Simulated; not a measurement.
# V_P in BP (F-43m), charge 0, part 2 of 2

How does the lattice of BP (F-43m) respond to V_P at charge 0, and which states lie at the filling edge? The model is a cell of 64 host atoms with 1 P taken out.

Plane-wave PAW DFT, r2SCAN; relaxation and single points of a defect supercell.

So far: The structure; Geometry, r2SCAN.

## 3. Levels and charges at this geometry

Level of this step: plane-wave PAW DFT, r2SCAN; single point of a neutral defect supercell on the structure relaxed with r2SCAN; PAW set soft_1.

The relaxed structure is kept and the sampling changed to a 2×2×2 shifted mesh. This run also reports how far each state near the gap is spread, and the spin density at the nuclei.

The sampling is now a 2×2×2 shifted mesh.

The input, q0_M1.point/input.yaml:

```yaml
crystal:
  checkpoint: "../q0_M1.relax.run"
  host: checkpoint
basis:
  ecutwfc: 500
  xc_grid: 2
hamiltonian:
  xc: r2scan
  pseudopotentials: { kind: paw, paw: { folder: soft_1 } }
kpoints:
  mp_grid: { grid: [2, 2, 2], shift: [0.5, 0.5, 0.5] }
magnetization:
  spin_polarized: true
  initial_magnetization: 1
  spin_locking: { lock_magnetization: hard }
scf:
  occupations: { method: fermi_dirac, width: 0.01 }
  max_iter: 60
output:
  forces: true
  eigenvalues: true
  charged_corrections:
    epsilon: 9.31
    static_epsilon: 9.42
    defect_position: [0.375, 0.375, 0.625]
  eigenstates: { localisation: true }
  populations: true
  efg: {}
checkpoint:
  read: "../q0_M1.relax.run"
  write: "../q0_M1.point.run"
  compress: false
  write_wavefunctions: false
  write_every: 100000
```

Run with:

```bash
> dft run input.yaml --threads 4 --pin off --max-ram 7536MiB --backend cpu --events-out ev --progress --plain --runs-dir out
```

Numbers of over 12 decimals in the logs are rounded to 6 here.

Log:

```text
[...]
crystal.checkpoint: the structure is that of <dir>, a `relax` run, at its step 5: its result, under r2scan at a charge of 0 e; 63 atoms read, 0 with a starting moment; crystal.structure_sha256 for this input is
[...]
Crystal: 63 atoms, lattice volume = 746.819 Å³
Basis set: ecut = 500 eV, 18949 PW (Γ), exchange–correlation on 144×144×144 points (8 copies of the dense FFT grid, shifted against one another)
Bands: 189, of which v1, the nominal top of the filled ones, is band 126 counted from 1 (125 counted from 0)
Symmetry: 1 space group operations
[...]
k-points: 4 of 8 (time reversal used)
[...]
Stability of the state it starts from, as read at its close in the collinear treatment: not read, because the mixer in use, unlike msr1, does not test its closes by its own steps (another_mixer); its run was given moments
Starting moments: Σ|m| = 1 μB on 63 of 63 sites; this step starts from the density that it was given
[...]
SCF iter  14: F=-28568.892072 eV  HF=-28568.892072 eV  |F-HF|=1.36e-9  |Δ(HF+E_count)|=   9.06e-9  Δρ=3.85e-7 (↑3.85e-7 ↓2.78e-7)  dr2=2.79e-9  dr2_τ=1.60e-11  dr2_m=1.82e-10  M=1.000 μB ∫|m|=1.241 μB  ethr=2.79e-12  ⟨swp⟩=4.1  Hψ=3376  notcnv=0
SCF 1 converged in 14 iterations: F = -28568.892072 eV  dr2 = 2.79e-9
[...]
this state was not tested for a lower state beside it, because the mixer in use, unlike msr1, does not test its closes by its own steps (another_mixer; see scf.mixing.algorithm and scf.lower_state_search)
SCF converged after 14 iterations
Magnetization: 1.0000 μB (126.0000 up, 125.0000 down)
Absolute magnetization: 1.2457 μB (∫|ρ↑−ρ↓|, with the PAW one-centre terms)
[...]
Per-site moments (μB) at R_I (Å): [(-0.000915151, 0.810733), (0.00795609, 0.804774), (0.00795133, 0.804764), [... 60 left out ...]
Free energy (F): -28568.892072 eV
[...]
Internal energy: -28568.892072 eV  (E = F + TS)
E sigma→0 (E₀):  -28568.892072 eV
Fermi energy:    9.897404 (↑ 9.897404, ↓ 9.419597) eV
[...]
--- Forces (eV/Å), atoms counted from 1 ---
  atom   1  B      0.02823899     0.04073396    -0.02753010
  atom   2  B      0.03258641     0.03175530     0.16642909
  [... 9 atoms left out ...]
  atom  12  B      0.06782182     0.06438345    -0.06845707
  [... 1 atom left out ...]
  atom  14  P     -0.06225509     0.00799411    -0.18551519
  atom  15  P      0.18585958     0.00692822     0.05847282
  [... 6 atoms left out ...]
  atom  22  P      0.18496668    -0.05938646    -0.00286852
  [... 3 atoms left out ...]
  atom  26  B     -0.17229430    -0.04311278     0.04244678
  [... 1 atom left out ...]
  atom  28  P     -0.06006099     0.18500567    -0.00850223
  [... 8 atoms left out ...]
  atom  37  P      0.00550046    -0.05900174    -0.18282153
  [... 3 atoms left out ...]
  atom  41  B     -0.04098299    -0.03832126     0.17750798
  [... 2 atoms left out ...]
  atom  44  P      0.00336653     0.18432527     0.05917660
  [... 11 atoms left out ...]
  atom  56  B     -0.04257798    -0.18069398     0.04109632
  [... 7 atoms left out ...]
  max |Σ_I F_I| component: 1.21e-3 eV/Å
--- PAW observables at the nuclei: V_zz in 10²¹ V/m², potentials from the cell's mean, atoms counted from 1 ---
  [... 22 lines on atoms farther from the defect left out ...]
  atom  12  B  V_zz =    +1.580002   η = 0.0006   by run symmetry: allowed
            electrostatic potential = -325.495525 V   contact ρ = 485.721044 e/Å³   contact ρ_s (e/Å³): all electrons +0.501512, valence +0.598539
  [... 2 lines on atoms farther from the defect left out ...]
  atom  14  P  V_zz =    +1.194282   η = 0.3068   by run symmetry: allowed
[...]
atom  15  P  V_zz =    +1.192049   η = 0.3032   by run symmetry: allowed
[...]
atom  22  P  V_zz =    +1.190117   η = 0.3054   by run symmetry: allowed
[...]
atom  26  B  V_zz =    +1.696122   η = 0.0509   by run symmetry: allowed
[...]
atom  28  P  V_zz =    +1.192101   η = 0.3055   by run symmetry: allowed
[...]
atom  37  P  V_zz =    +1.189805   η = 0.3079   by run symmetry: allowed
[...]
atom  41  B  V_zz =    +1.692294   η = 0.0515   by run symmetry: allowed
[...]
atom  44  P  V_zz =    +1.190322   η = 0.3080   by run symmetry: allowed
[...]
atom  56  B  V_zz =    +1.692558   η = 0.0524   by run symmetry: allowed
[...]
--- Band table (eV; the first three rows and the last of 8) ---
[...]
[... further k-points left out ...]
--- Löwdin populations: 63 sites ---
  site symbol       q [e]    m [muB]
     0      B      3.6255    -0.0014
     1      B      3.6309     0.0172
  [... 9 atoms left out ...]
    11      B      3.5534     0.3177
  [... 1 atom left out ...]
    13      P      4.2864    -0.0087
    14      P      4.2865    -0.0086
  [... 6 atoms left out ...]
    21      P      4.2864    -0.0086
  [... 3 atoms left out ...]
    25      B      3.5323     0.1809
  [... 1 atom left out ...]
    27      P      4.2864    -0.0087
  [... 8 atoms left out ...]
    36      P      4.2864    -0.0086
  [... 3 atoms left out ...]
    40      B      3.5325     0.1799
  [... 2 atoms left out ...]
    43      P      4.2864    -0.0086
  [... 11 atoms left out ...]
    55      B      3.5325     0.1799
  [... 7 atoms left out ...]
  spilling = 0.008639 (of n_electrons = 251.000000)
```

It took 3.6 min on 4 threads of Arm Neoverse V1, shared host; peak memory 4 GiB.

Under r2SCAN at a 2×2×2 shifted mesh the largest force component on this structure is 0.35 eV/Å, so it isn't at rest in these settings.

States next to the filling edge at the first k-point, on the run's own zero (eigenstates.tsv). The participation number counts the atoms that a state is spread over, of 63; bands count from 0.

```csv
spin,band,energy (eV),occupation,participation,largest share on,share
down,119,7.503,1.00,46.9,P55,0.05
down,120,7.503,1.00,46.9,P55,0.05
down,121,7.694,1.00,54.4,B16,0.02
down,122,8.263,1.00,57.8,B48,0.03
down,123,8.264,1.00,57.8,B58,0.03
down,124,8.582,1.00,12.3,B41,0.15
down,125,10.279,0.00,6.5,B12,0.37
down,126,10.738,0.00,9.8,B56,0.23
down,127,10.738,0.00,9.8,B26,0.28
down,128,10.907,0.00,59.0,B26,0.03
down,129,10.907,0.00,59.0,B56,0.04
up,120,7.481,1.00,46.4,P55,0.05
up,121,7.688,1.00,54.4,B16,0.02
up,122,8.232,1.00,57.0,B48,0.03
up,123,8.232,1.00,57.0,B57,0.03
up,124,8.238,1.00,14.3,B41,0.14
up,125,9.535,1.00,5.4,B12,0.41
up,126,10.256,0.00,7.3,B26,0.34
up,127,10.257,0.00,7.3,B41,0.26
up,128,10.886,0.00,59.6,P38,0.02
up,129,10.886,0.00,59.6,P5,0.02
up,130,10.977,0.00,58.7,B51,0.03
```

Under r2SCAN at the first k-point of a 2×2×2 shifted mesh, the highest filled state is spin up, spread over 5 of 63 atoms, and the lowest empty one, 0.72 eV above it, is spin up, spread over 7 of 63 atoms.

Valence electrons by atom (Löwdin), nearest atoms first, with the excess over far atoms of the same element, which can also hold differences between inequivalent host sites (the log counts sites from 0):

```csv
atom,distance from the centre (Å),electrons,excess
B41,2.08,3.532,-0.092
B26,2.09,3.532,-0.092
B56,2.09,3.532,-0.092
B12,2.15,3.553,-0.071
P15,3.17,4.287,-0.017
P14,3.17,4.286,-0.017
P44,3.17,4.286,-0.017
P37,3.18,4.286,-0.017
```

The largest moments in the atoms' spheres: B12 0.12, B26 0.07, B41 0.07, B56 0.07, B9 0.01, B2 0.01 μB.

Contact couplings A = (2/3) μ0 ge μB gN μN ρs / (2S h), for each element's most abundant magnetic isotope:

```
atom  isotope  distance from the centre (Å)  contact spin density (e/Å³)  A (MHz)
 B12      11B                          2.15                        0.502    106.6
 B41      11B                          2.08                        0.378     80.4
 B56      11B                          2.09                        0.378     80.4
 B26      11B                          2.09                        0.378     80.3
 P63      31P                          6.41                        0.260     69.9
 P39      31P                          6.41                        0.260     69.9
 P23      31P                          6.41                        0.260     69.8
 P13      31P                          3.20                      -0.0744    -20.0
  P7      31P                          3.20                      -0.0744    -20.0
  P6      31P                          3.20                      -0.0744    -20.0
```

From the caveats of place-levels on the r2SCAN run of this state at a 2×2×2 shifted mesh, each cut to its opening words:

- charge 0 (1 μB): flagged: stability check not made

## 4. Outcome

* charge: 0
* total moment: 1.00 μB, locked in the input
* energy gained in the first finished relaxation of this state as set up: 2.17 eV, from the randomly displaced start
* largest displacement from the ideal sites: 0.18 Å
* atoms nearest to the centre: B 2.08, B 2.09, B 2.09, B 2.15, P 3.17, P 3.17, P 3.17, P 3.18, P 3.18, P 3.18, P 3.20, P 3.20, P 3.20, P 3.20 Å
* highest filled state at the first k-point: spin up, spread over 5 of 63 atoms
* lowest empty state at the first k-point: 0.72 eV above it, spin up, spread over 7 of 63 atoms

In words: At charge 0 the cell relaxes by 2.17 eV from its start (a figure that depends in part on that start) in its first finished relaxation; after the last one (r2SCAN) atoms stand up to 0.18 Å from the ideal sites; at the first k-point the highest filled state is spread over 5 of 63 atoms and the lowest empty one lies 0.72 eV above it. place-levels (r2SCAN) holds charge 0 at 1 μB, and puts (+1/0) at 0.66 eV and (0/−1) at 1.22 eV above the valence top, with a gap of 1.37 eV. The energy fell by 2.169 eV from the randomly displaced start; against the sites as typed, B12 ends farthest off, by 0.18 Å, once the mean shift is taken out. Limits: r2SCAN makes the gap too small and tends to spread out bound carriers; force components of up to 0.35 eV/Å remain in a run at the final settings.

[Logs are printed without paths, hosts, clocks, repeated set-up lines and the standing remarks that a program may print on its own settings, such as how far it seeks lower states.]

[Hosts, paths, dates, database ids (printed as entryN), source tags and the programs' standing remarks are cut or masked in the printed files.]

[A defect's name tells the site on which it was built; relaxed atoms can leave that site.]

[For some hosts the program warned that the k-mesh of the response run may be too coarse for force constants and the static dielectric constant; such warnings are not shown here.]
